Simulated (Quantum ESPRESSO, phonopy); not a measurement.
# CdF2: gap against volume, fitted and tested on a withheld row

System: CdF2, 1 Cd and 2 F in the cell, space group Fm-3m. From the study “Grüneisen parameters and expansion of CdF2 (Fm-3m)”.

Method: DFT LDA, scalar-relativistic, plane waves, GBRV ultrasoft pseudopotentials (Quantum ESPRESSO 7.5). Settings shared by all rows: cutoff 45 Ry. The q-mesh is coarse, and the expansion can converge slowly with it.

The table, with one value held back:

| volume (Å³/atom) | gap (eV) |
| --- | --- |
| 12.085 | 3.019 |
| 12.272 | 2.965 |
| 12.459 | ? |
| 12.646 | 2.861 |
| 12.832 | 2.810 |
| 13.019 | 2.760 |
| 13.206 | 2.712 |

Choose a law, fit it, and give the withheld gap (volume = 12.459 Å³/atom).

**Law.** While the same band edges bound the gap, it moves smoothly with the deformation; a parabola in u = ln(V/12.646) holds the slope and its change. In symbols, E_g = c0 + c1 u + c2 u², with gap in eV.

**Fit.** Least squares on 6 rows gives c0 = 2.86057, c1 = -3.46275 and c2 = 0.63674.

```csv
volume (Å³/atom),u,computed,fit,computed − fit
12.085,-0.045376,3.019,3.0190,0.0000
12.272,-0.030021,2.965,2.9651,-0.0001
12.646,0,2.861,2.8606,0.0004
12.832,0.014601,2.810,2.8101,-0.0001
13.019,0.029069,2.760,2.7604,-0.0004
13.206,0.04333,2.712,2.7117,0.0003
```

The slope at u = 0 is -3.46 eV per unit of ln V, the volume deformation potential of the gap.

**Prediction.** At volume = 12.459 Å³/atom, u = -0.014898, so the law predicts 2.9123 eV. The computed value is 2.913 eV, within one unit of its last digit of the prediction. The row lies between fitted rows, so this is an interpolation. The miss is of the size of the rounding of the printed values.

Wall times in the study that this comes from, which may hold more runs than are used here (LDA, CdF2, cutoff 45 Ry), on shared hosts:

| program | run | atoms | k-mesh | supercell | hardware | runs | wall time |
| --- | --- | --- | --- | --- | --- | --- | --- |
| Quantum ESPRESSO's pw.x | SCF | 3 | 6×6×6 | – | 8 MPI ranks of Arm Neoverse N1 | 1 | 2.5 s |
| Quantum ESPRESSO's pw.x | cell relaxation | 3 | 8×8×8 | – | 8 MPI ranks of Arm Neoverse N1 | 1 | 14 s |
| Quantum ESPRESSO's pw.x | SCF | 3 | 8×8×8 | – | 8 MPI ranks of Arm Neoverse N1 | 7 | 3.9 to 4.6 s each |
| Quantum ESPRESSO's ph.x | phonons by linear response | 3 | 8×8×8 | – | 8 MPI ranks of Arm Neoverse N1 | 7 | 79 to 96 s each |
| Quantum ESPRESSO's pw.x | SCF | 24 in the unit cell | 3×3×3 | 2×2×2 | 4 MPI ranks of Arm Neoverse N1 | 8 | 3.3 to 5 min each |

Each time is that of one step. Some steps read the files of earlier runs, which need not all be listed here.

[Logs are printed without paths, hosts, clocks, repeated set-up lines and the standing remarks that a program may print on its own settings, such as how far it seeks lower states.]

[Hosts, paths, dates, database ids (printed as entryN), source tags and the programs' standing remarks are cut or masked in the printed files.]

[A step with changed settings may run another functional than the one named; its input shows which.]
